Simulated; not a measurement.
## Magnetic state of Gd2O3 from several starts

Aim: find out whether Gd2O3 carries moments, and which collinear order costs least.

Calculated with an electronic-structure code; PBEsol with U = 6 eV on Gd f; plane-wave spin-polarised DFT, collinear, default PAW files, self-consistent single point.

## (1) The starting structure

Symmetry: P-3m1, No. 164, trigonal system. The conventional cell has a = 3.729 Å, b = 3.729 Å, c = 5.894 Å, α = 90.00°, β = 90.00°, γ = 120.00°. Gd has 7 O at 2.24 to 2.60 Å nearest. O has 6 Gd at 2.60 Å nearest. O has 4 Gd at 2.24 to 2.34 Å nearest. Farther neighbours and most contacts between anions are not listed.

## (2) Run 1 (ferro ++)

The density is converged from the given moments; the state reached depends on that start.

All moments start parallel, the simplest order.

File input.yaml:

```yaml
crystal:
  lattice:
    - [3.7285259174, 0.0, 0.0]
    - [-1.8642629587, 3.2289981632, 0.0]
    - [0.0, 0.0, 5.89412876]
  atoms:
    - { symbol: Gd, position: [0.66666667, 0.33333333, 0.75212325], spin: 7.0 }
    - { symbol: Gd, position: [0.33333333, 0.66666667, 0.24787675], spin: 7.0 }
    - { symbol: O, position: [0.0, 0.0, 0.0] }
    - { symbol: O, position: [0.66666667, 0.33333333, 0.35431087] }
    - { symbol: O, position: [0.33333333, 0.66666667, 0.64568913] }
magnetization:
  spin_polarized: true
kpoints:
  mp_grid: { grid: [10, 10, 6] }
hamiltonian:
  xc: pbesol
  hubbard:
    sites: [{ species: Gd, l: f, u_eff: 6.0 }]
    projectors: ortho-atomic
scf:
  occupations: { method: fermi_dirac, width: 0.05 }
  lower_state_search: "off"
checkpoint:
  write: ground.run
  compress: false
  write_wavefunctions: false
  write_every: 100000
```

Run with:

```console
dft run input.yaml --threads 4 --pin off --max-ram 8192MiB --backend cpu --events-out ev --progress --plain --runs-dir out
```

Numbers of over 12 decimals in the logs are rounded to 6 here.

The program printed:

```text
Engine: dft, aarch64-unknown-linux-gnu
Pseudopotentials: kind: paw
Pseudopotential: Gd, paw, valence charge 18, recommended cutoff 420 eV (normal), Gd.paw
Pseudopotential: O, paw, valence charge 6, recommended cutoff 420 eV (normal), O.paw
Functional definition: PBEsol
  exchange = pbesol_x
  correlation = pbesol_c
Crystal: 5 atoms, lattice volume = 70.962 Å³
Basis set: ecut = 420 eV, 1387 PW (Γ)
Bands: 41, of which v1, the nominal top of the filled ones, is band 27 counted from 1 (26 counted from 0)
Symmetry: 12 space group operations
Space group: P-3m1 (ITA 164), of the structure as read, at distance tolerance 4.1e-5 Å
Magnetic group: BNS 164.85 (UNI 1315), of the structure as read, at distance tolerance 4.1e-5 Å
k-points: 72 of 600
Non-local potential: Gd, projectors of the file, l = 0: 3, l = 1: 2, l = 2: 2, l = 3: 3
Non-local potential: O, projectors of the file, l = 0: 2, l = 1: 2, l = 2: 1
PAW form: soft (Blöchl's): semilocal exchange-correlation on the pseudo side does not see the compensation charge
PAW frozen core: Gd, regenerated for the run's functional, and the local potential with it (the file was generated under x = pbe(κ = 0.804, μ = 0.219515), c = pbe(β = 0.066725))
PAW frozen core: O, regenerated for the run's functional, and the local potential with it (the file was generated under x = pbe(κ = 0.804, μ = 0.219515), c = pbe(β = 0.066725))
PAW one-centre angular grid: Gd, 590 points (default); XC on 64 Gauss nodes
PAW one-centre angular grid: O, 110 points (default); XC on 64 Gauss nodes
Initial density: superposition of atomic densities (chi_scale 0.1, normalization cell, long waves kept (reshape's long-wave potential 0.03 eV rms))
Starting moments: Σ|m| = 14 μB on 2 of 5 sites
Initial wavefunctions: pseudopotential atomic-orbital guess
Functional: x = pbesol(κ = 0.804, μ = 0.123457), c = pbesol(β = 0.046)
SCF iter   1: F=—  HF=-20141.144581 eV  |F-HF|=—  |Δ(HF+E_count)|=         —  Δρ=2.69e-1 (↑2.51e-1 ↓2.69e-1)  dr2=2.66e0  dr2_m=4.31e1  M=14.000 μB ∫|m|=14.689 μB  β_m=1.00  ethr=3.10e-3  ⟨swp⟩=5.9  Hψ=20858  notcnv=0
preconditioner: auto → Resta (q_TF=auto, 2.607 Å⁻¹)  ε∞=6.2  [insulator: Δε(μ)=2.779 eV  Ē_g=13.701 eV  σ=0.050 eV  W_gap=1.00  n_scr=22 (ndim 8)  ℏωp=31.2 eV  f_vac=0.000  D(μ)=0.00/eV (n_scr^D=0)  ε∞_Penn≈6.2]
spin=Collinear: Resta preconditioning applied to the charge; magnetization (m = ρ↑ − ρ↓) channel mixes plain (no charge-response kernel on spin).
SCF iter   2: F=—  HF=-20133.443784 eV  |F-HF|=—  |Δ(HF+E_count)|=    7.70e0  Δρ=3.36e-2 (↑2.55e-2 ↓3.36e-2)  dr2=7.70e-1  dr2_m=2.66e-1  M=14.000 μB ∫|m|=14.366 μB  β_m=1.00  ethr=3.10e-3  ⟨swp⟩=2.5  Hψ=12797  notcnv=0  defer=523
SCF iter   3: F=—  HF=-20140.627791 eV  |F-HF|=—  |Δ(HF+E_count)|=    7.18e0  Δρ=1.36e-2 (↑1.36e-2 ↓9.58e-3)  dr2=3.19e-1  dr2_m=7.46e-3  M=14.000 μB ∫|m|=14.262 μB  β_m=1.00  ethr=1.43e-3  ⟨swp⟩=2.4  Hψ=10184  notcnv=0  defer=523
SCF iter   4: F=—  HF=-20144.421008 eV  |F-HF|=—  |Δ(HF+E_count)|=    3.79e0  Δρ=4.31e-3 (↑4.31e-3 ↓3.06e-3)  dr2=4.36e-2  dr2_m=2.34e-3  M=14.000 μB ∫|m|=14.244 μB  β_m=0.30  ethr=5.90e-4  ⟨swp⟩=3.2  Hψ=12993  notcnv=0  defer=519
SCF iter   5: F=—  HF=-20146.130159 eV  |F-HF|=—  |Δ(HF+E_count)|=    1.71e0  Δρ=3.75e-3 (↑3.75e-3 ↓2.73e-3)  dr2=1.11e-2  dr2_m=3.12e-3  M=14.000 μB ∫|m|=14.239 μB  β_m=0.30  ethr=8.08e-5  ⟨swp⟩=2.6  Hψ=12270  notcnv=0  defer=401
SCF iter   6: F=—  HF=-20146.930680 eV  |F-HF|=—  |Δ(HF+E_count)|=   8.01e-1  Δρ=2.66e-3 (↑2.66e-3 ↓2.55e-3)  dr2=2.96e-3  dr2_m=3.15e-3  M=14.000 μB ∫|m|=14.236 μB  β_m=0.30  ethr=2.06e-5  ⟨swp⟩=2.5  Hψ=11710  notcnv=0  defer=366
SCF iter   7: F=—  HF=-20147.325138 eV  |F-HF|=—  |Δ(HF+E_count)|=   3.94e-1  Δρ=2.22e-3 (↑1.88e-3 ↓2.22e-3)  dr2=4.08e-4  dr2_m=2.65e-3  M=14.000 μB ∫|m|=14.234 μB  β_m=0.30  ethr=5.48e-6  ⟨swp⟩=2.5  Hψ=11639  notcnv=0  defer=358
SCF iter   8: F=—  HF=-20147.519401 eV  |F-HF|=—  |Δ(HF+E_count)|=   1.94e-1  Δρ=2.01e-3 (↑1.57e-3 ↓2.01e-3)  dr2=2.48e-4  dr2_m=2.04e-3  M=14.000 μB ∫|m|=14.232 μB  β_m=0.30  ethr=7.56e-7  ⟨swp⟩=2.0  Hψ=10758  notcnv=0  defer=354
SCF iter   9: F=—  HF=-20147.616660 eV  |F-HF|=—  |Δ(HF+E_count)|=   9.73e-2  Δρ=1.62e-3 (↑1.62e-3 ↓1.53e-3)  dr2=2.41e-5  dr2_m=1.61e-3  M=14.000 μB ∫|m|=14.232 μB  β_m=0.30  ethr=4.58e-7  ⟨swp⟩=2.0  Hψ=10744  notcnv=0  defer=354
SCF iter  10: F=—  HF=-20147.665180 eV  |F-HF|=—  |Δ(HF+E_count)|=   4.85e-2  Δρ=1.29e-3 (↑1.28e-3 ↓1.29e-3)  dr2=6.84e-6  dr2_m=1.07e-3  M=14.000 μB ∫|m|=14.231 μB  β_m=0.30  ethr=4.46e-8  ⟨swp⟩=3.5  Hψ=14061  notcnv=0  defer=354
[...]
SCF iter  13: F=—  HF=-20147.707901 eV  |F-HF|=—  |Δ(HF+E_count)|=   6.15e-3  Δρ=7.06e-4 (↑7.06e-4 ↓6.39e-4)  dr2=3.67e-6  dr2_m=2.94e-4  M=14.000 μB ∫|m|=14.231 μB  β_m=0.30  ethr=5.60e-9  ⟨swp⟩=3.2  Hψ=12406  notcnv=0  defer=354
SCF iter  14: F=—  HF=-20147.710985 eV  |F-HF|=—  |Δ(HF+E_count)|=   3.08e-3  Δρ=5.40e-4 (↑5.40e-4 ↓5.09e-4)  dr2=9.33e-7  dr2_m=1.79e-4  M=14.000 μB ∫|m|=14.231 μB  β_m=0.30  ethr=5.60e-9  ⟨swp⟩=2.0  Hψ=9504  notcnv=0  defer=354
SCF iter  15: F=—  HF=-20147.712536 eV  |F-HF|=—  |Δ(HF+E_count)|=   1.55e-3  Δρ=4.04e-4 (↑4.03e-4 ↓4.04e-4)  dr2=1.92e-8  dr2_m=1.06e-4  M=14.000 μB ∫|m|=14.231 μB  β_m=0.30  ethr=1.85e-10  ⟨swp⟩=1.9  Hψ=21498  notcnv=0
Mixer restart at iter 15: flushing history
spin-set hold released at iteration 15 (site moments contracting): the magnetisation degrees of freedom join the quasi-Newton model from the next iteration; the mixer history was flushed
SCF iter  16: F=—  HF=-20147.713313 eV  |F-HF|=—  |Δ(HF+E_count)|=   7.77e-4  Δρ=3.16e-4 (↑3.05e-4 ↓3.16e-4)  dr2=5.28e-8  dr2_m=6.26e-5  M=14.000 μB ∫|m|=14.231 μB  β_m=0.65  ethr=3.56e-11  ⟨swp⟩=5.0  Hψ=19572  notcnv=0
SCF iter  17: F=—  HF=-20147.714105 eV  |F-HF|=—  |Δ(HF+E_count)|=   7.92e-4  Δρ=6.88e-5 (↑6.88e-5 ↓3.16e-5)  dr2=1.01e-6  dr2_m=1.57e-6  M=14.000 μB ∫|m|=14.232 μB  β_m=0.68  ethr=3.56e-11  ⟨swp⟩=5.0  Hψ=21810  notcnv=0
SCF iter  18: F=—  HF=-20147.714105 eV  |F-HF|=—  |Δ(HF+E_count)|=   2.18e-7  Δρ=2.06e-5 (↑1.64e-5 ↓2.06e-5)  dr2=1.20e-7  dr2_m=1.88e-7  M=14.000 μB ∫|m|=14.232 μB  β_m=0.70  ethr=3.56e-11  ⟨swp⟩=4.2  Hψ=15819  notcnv=0  defer=352
iter 19 met the thresholds in force, and the SCF goes on: an eigenvalue changes by 0.68 meV, over its tolerance of 0.50 meV (output.eigenvalues, Limitations)
SCF iter  19: F=-20147.714105 eV  HF=-20147.714105 eV  |F-HF|=4.56e-8  |Δ(HF+E_count)|=   4.56e-8  Δρ=9.50e-6 (↑9.50e-6 ↓7.45e-6)  dr2=6.40e-8  dr2_m=3.07e-8  M=14.000 μB ∫|m|=14.232 μB  β_m=0.73  ethr=3.56e-11  ⟨swp⟩=4.0  Hψ=15776  notcnv=0
SCF iter  20: F=-20147.714105 eV  HF=-20147.714105 eV  |F-HF|=1.50e-8  |Δ(HF+E_count)|=   6.02e-9  Δρ=4.42e-6 (↑4.42e-6 ↓2.60e-6)  dr2=1.44e-8  dr2_m=3.78e-9  M=14.000 μB ∫|m|=14.232 μB  ethr=3.56e-11  ⟨swp⟩=1.0  Hψ=16136  notcnv=0
SCF 1 converged in 20 iterations: F = -20147.714105 eV  dr2 = 1.44e-8
  greatest PAW one-centre occupation: 0.999 electrons in one spin orbital (limit 2), on the Gd atom at site 1 (counted from 0), in its partial waves of l = 0
SCF converged after 20 iterations
an eigenvalue changed by more than its tolerance at an iteration that met the thresholds in force, so the SCF went on 1 time: the last check found none over its tolerance
Magnetization: 14.0000 μB (34.0000 up, 20.0000 down)
Absolute magnetization: 14.2318 μB (∫|ρ↑−ρ↓|, with the PAW one-centre terms)
Spin contamination: 0.0157 ħ² per cell (⟨S²⟩ above its minimum at these occupations)
Per-site moments (μB) at R_I (Å): [(6.829939, 0.924913), (6.829939, 0.924913), (-0.033662, 1.073177), (-0.035144, 0.924913), (-0.035144, 0.924913)]
Free energy (F): -20147.714105 eV
Harris-Foulkes:  -20147.714105 eV  (|F-HF|=1.50e-8)
Internal energy: -20147.714105 eV  (E = F + TS)
E sigma→0 (E₀):  -20147.714105 eV
Fermi energy:    13.695171 eV
--- Per-component energies (eV) ---
  E_band       = 43.793623
  E_kinetic    = 1337.666069
  E_local      = -4535.952531  (includes V_loc(G=0)·N_el)
  E_nonlocal   = 721.792179
  E_hartree    = 1834.380855
  E_xc         = -687.405194
  E_vxc        = -792.501211  (∫ρ·V_xc dr)
  E_hubbard    = 0.430638  (on-site DFT+U / exact-exchange correction)
  E_vhub       = -41.477046  (the Hubbard potential's part of the band-sum identity)
  E_paw        = -13147.417816  (= ΣΔE_a)
  E_vpaw       = -314.509658  (= ΣTr[D̂ρ^β])
  E_aug_tail   = 0.007274  (compensation charges beyond the density's cutoff)
  E_ewald      = -5672.643784
  E_core_change = 1.428205  (= ΣΔE_core)
  E_smearing   = -0.000000  (= −TS)
  E_closure    = -0.000000  (closes the sum)
  Σ components = -20147.714105   (vs F -20147.714105, Δ=0.00e0)
Occupation matrices written to <dir>
```

Wall time 15 s (4 threads of Arm Neoverse V1, shared host); peak memory 0.64 GiB.

In the SCF lines HF is the Harris–Foulkes energy and dr2 the Hartree energy of the density residual, in eV; the loop may stop once dr2 is under the threshold and the program's other checks hold. Hψ counts applications of the Hamiltonian.

Site moment by atom:

```
atom  site moment (μB)
 Gd1              6.83
 Gd2              6.83
  O3             -0.03
  O4             -0.04
  O5             -0.04
```

The run ends ferromagnetic, with moments up to 6.83 μB.

## (3) Run 2 (antiferro +−)

Opposed moments come next; the k mesh has the same density, so that energies compare.

Changes to input.yaml since step 2:

```diff
@@ -7,3 +7,3 @@
     - { symbol: Gd, position: [0.66666667, 0.33333333, 0.75212325], spin: 7.0 }
-    - { symbol: Gd, position: [0.33333333, 0.66666667, 0.24787675], spin: 7.0 }
+    - { symbol: Gd, position: [0.33333333, 0.66666667, 0.24787675], spin: -7.0 }
     - { symbol: O, position: [0.0, 0.0, 0.0] }
```

The program printed:

```text
[...]
Crystal: 5 atoms, lattice volume = 70.962 Å³
Basis set: ecut = 420 eV, 1387 PW (Γ)
Bands: 41, of which v1, the nominal top of the filled ones, is band 27 counted from 1 (26 counted from 0)
Symmetry: 6 space group operations
[...]
k-points: 72 of 600 (time reversal used)
[...]
Starting moments: Σ|m| = 14 μB on 2 of 5 sites
Starting magnetic order: antiferromagnet; an inversion exchanges its spin sublattices: spin-degenerate at every k-point
[...]
SCF iter   1: F=—  HF=-20141.471631 eV  |F-HF|=—  |Δ(HF+E_count)|=         —  Δρ=2.60e-1 (↑2.60e-1 ↓2.60e-1)  dr2=2.71e0  dr2_m=4.31e1  M=0.000 μB ∫|m|=14.511 μB  β_m=1.00  ethr=3.10e-3  ⟨swp⟩=5.9  Hψ=21285  notcnv=0  defer=3
[...]
SCF iter  19: F=-20147.717137 eV  HF=-20147.717137 eV  |F-HF|=6.65e-8  |Δ(HF+E_count)|=   4.39e-8  Δρ=6.00e-6 (↑6.00e-6 ↓6.00e-6)  dr2=7.62e-8  dr2_m=4.36e-10  M=0.000 μB ∫|m|=14.168 μB  ethr=8.50e-11  ⟨swp⟩=1.0  Hψ=15377  notcnv=0
SCF 1 converged in 19 iterations: F = -20147.717137 eV  dr2 = 7.62e-8
[...]
SCF converged after 19 iterations
[...]
Magnetization: 0.0000 μB (27.0000 up, 27.0000 down)
Absolute magnetization: 14.1683 μB (∫|ρ↑−ρ↓|, with the PAW one-centre terms)
[...]
Per-site moments (μB) at R_I (Å): [(6.830130, 0.924913), (-6.830130, 0.924913), (-1.3684685426742561e-9, 1.073177), (0.020177, 0.924913), (-0.020177, 0.924913)]
Free energy (F): -20147.717137 eV
[...]
Internal energy: -20147.717137 eV  (E = F + TS)
E sigma→0 (E₀):  -20147.717137 eV
Fermi energy:    13.725659 eV
[...]
Occupation matrices written to <dir>
```

Wall time 24 s (4 threads); peak memory 0.64 GiB; 95 s of CPU time.

Site moment by atom:

```
atom  site moment (μB)
 Gd1              6.83
 Gd2             -6.83
  O3              0.00
  O4              0.02
  O5             -0.02
```

The run ends antiferromagnetic, with moments up to 6.83 μB, 0.606 meV an atom below the first run in free energy.

## (4) Run 3 (antiferro q=(0,1/2,0) +−+−)

Wavevectors q are in fractions of the reciprocal vectors of the first cell as typed.

The cell is doubled to 10 atoms to hold this order.

input.yaml, the sections that differ from step 3:

```yaml
crystal:
  lattice:
    - [3.7285259174, 0.0, 0.0]
    - [-3.7285259174, 6.4579963264, 0.0]
    - [0.0, 0.0, 5.89412876]
  atoms:
    - { symbol: Gd, position: [0.66666667, 0.166666665, 0.75212325], spin: 7.0 }
    - { symbol: Gd, position: [0.66666667, 0.666666665, 0.75212325], spin: -7.0 }
    - { symbol: Gd, position: [0.33333333, 0.333333335, 0.24787675], spin: 7.0 }
    - { symbol: Gd, position: [0.33333333, 0.833333335, 0.24787675], spin: -7.0 }
    - { symbol: O, position: [0.0, 0.0, 0.0] }
    - { symbol: O, position: [0.0, 0.5, 0.0] }
    - { symbol: O, position: [0.66666667, 0.166666665, 0.35431087] }
    - { symbol: O, position: [0.66666667, 0.666666665, 0.35431087] }
    - { symbol: O, position: [0.33333333, 0.333333335, 0.64568913] }
    - { symbol: O, position: [0.33333333, 0.833333335, 0.64568913] }
kpoints:
  mp_grid: { grid: [10, 5, 6] }
# magnetization, hamiltonian, scf, checkpoint: as in step 3
```

The program printed:

```text
[...]
Crystal: 10 atoms, lattice volume = 141.924 Å³
Basis set: ecut = 420 eV, 2787 PW (Γ)
Bands: 82, of which v1, the nominal top of the filled ones, is band 54 counted from 1 (53 counted from 0)
Symmetry: 4 space group operations
[...]
k-points: 96 of 300
[...]
Starting moments: Σ|m| = 28 μB on 4 of 10 sites
[...]
Free energy (F): -40295.435805 eV
[...]
Internal energy: -40295.435805 eV  (E = F + TS)
E sigma→0 (E₀):  -40295.435805 eV
Fermi energy:    13.715086 eV
[...]
Occupation matrices written to <dir>
[key lines of the parts left out:]
SCF converged after 20 iterations
Magnetization: 0.0000 μB (54.0000 up, 54.0000 down)
```

Wall time 48 s (4 threads); peak memory 1.9 GiB.

Site moment by atom:

```
atom  site moment (μB)
 Gd1              6.83
 Gd2             -6.83
 Gd3              6.83
 Gd4             -6.83
  O5              0.00
  O6              0.00
  O7             -0.02
  O8              0.02
  O9             -0.02
 O10              0.02
```

The run ends antiferromagnetic, with moments up to 6.83 μB, 0.760 meV an atom below the first run in free energy.

## (5) Run 4 (antiferro q=(0,1/2,1/2) +−−+)

A self-consistent run from these starting moments shows which magnetic state they lead to.

The cell is doubled to 10 atoms to hold this order.

This run holds the same structure in another cell (c 5.894 → 6.974 Å, α 90.0 → 57.7°, β 90.0 → 105.5°).

input.yaml, the sections that differ from step 4:

```yaml
crystal:
  lattice:
    - [3.7285259174, 0.0, 0.0]
    - [-3.7285259174, 6.4579963264, 0.0]
    - [-1.8642629587, 3.2289981632, 5.89412876]
  atoms:
    - { symbol: Gd, position: [0.66666667, 0.79060504, 0.75212325], spin: 7.0 }
    - { symbol: Gd, position: [0.66666667, 0.29060504, 0.75212325], spin: -7.0 }
    - { symbol: Gd, position: [0.33333333, 0.20939496, 0.24787675], spin: -7.0 }
    - { symbol: Gd, position: [0.33333333, 0.70939496, 0.24787675], spin: 7.0 }
    - { symbol: O, position: [0.0, 0.0, 0.0] }
    - { symbol: O, position: [0.0, 0.5, 0.0] }
    - { symbol: O, position: [0.66666667, 0.98951123, 0.35431087] }
    - { symbol: O, position: [0.66666667, 0.48951123, 0.35431087] }
    - { symbol: O, position: [0.33333333, 0.01048877, 0.64568913] }
    - { symbol: O, position: [0.33333333, 0.51048877, 0.64568913] }
kpoints:
  mp_grid: { grid: [9, 9, 9] }
# magnetization, hamiltonian, scf, checkpoint: as in step 4
```

The program printed:

```text
[...]
Crystal: 10 atoms, lattice volume = 141.924 Å³
Basis set: ecut = 420 eV, 2767 PW (Γ)
Bands: 82, of which v1, the nominal top of the filled ones, is band 54 counted from 1 (53 counted from 0)
[... 1 set-up line as in the run before ...]
[...]
k-points: 205 of 729
[...]
Starting moments: Σ|m| = 28 μB on 4 of 10 sites
[...]
Free energy (F): -40295.437091 eV
[...]
Internal energy: -40295.437091 eV  (E = F + TS)
E sigma→0 (E₀):  -40295.437091 eV
Fermi energy:    13.715243 eV
[...]
Occupation matrices written to <dir>
[key lines of the parts left out:]
SCF converged after 21 iterations
Magnetization: 0.0000 μB (54.0000 up, 54.0000 down)
```

Elapsed: 1.7 min, on 4 threads; peak memory 3.4 GiB.

The run ends antiferromagnetic, with moments up to 6.83 μB, 0.888 meV an atom below the first run in free energy.

## (6) Energies of the orders

Lowest of the starts tried; no proof of the ground state. Ranking, by row:

```
                 typed order        final state  order kept  energy over the lowest (meV an atom)  energy (meV a magnetic atom)  largest moment (μB)  net moment (μB a cell)  atoms
antiferro q=(0,1/2,1/2) +--+  antiferromagnetic         yes                                     0                             0                6.831                       0     10
  antiferro q=(0,1/2,0) +-+-  antiferromagnetic         yes                                 0.129                         0.321                6.831                       0     10
                antiferro +-  antiferromagnetic         yes                                 0.282                         0.705                 6.83                       0      5
                    ferro ++      ferromagnetic         yes                                 0.888                          2.22                 6.83                      14      5
```

## (7) Summary of results

```
lowest state found                : antiferromagnetic (typed antiferro q=(0,1/2,1/2) +−−+)
largest site moment in that state : 6.83 μB
net moment a cell in that state   : 0 μB
next state                        : antiferromagnetic, 0.321 meV a magnetic atom higher
```

In words: Of the runs that finished, the antiferromagnetic state from the start «antiferro q=(0,1/2,1/2) +−−+» lies lowest, with moments up to 6.83 μB, 0.32 meV a magnetic atom below the next, another antiferromagnetic state. The two lowest states lie so close that the mesh, the functional or spin–orbit coupling could swap them. The moments on Gd change by no more than 1 % between the orders, so they keep their size.

What this leaves open: The k meshes of the cells are not all equivalent, which blurs small differences. Only 4 distinct end states were reached, which is no proof of the ground state: further patterns and wavevectors are not in the ranking. The cell is a computed entry of a database, at its computed volume; whether it is the phase that this substance takes at low temperature was not checked, so the results belong to this structure alone. The program's own search for lower states was off in the run that this rests on. The 4f shell is half filled, so it carries no orbital moment to first order.

[Logs and program files are shortened in this print: banners, set-up blocks, solver, clock and traceback lines can be left out without a mark of their own.]

[Logs are printed without paths, hosts, clocks, repeated set-up lines and the standing remarks that a program may print on its own settings, such as how far it seeks lower states.]

[Hosts, paths, dates, database ids (printed as entryN), source tags and the programs' standing remarks are cut or masked in the printed files.]

[Where a cell is said to come from a database of computed structures, the database is the Materials Project.]
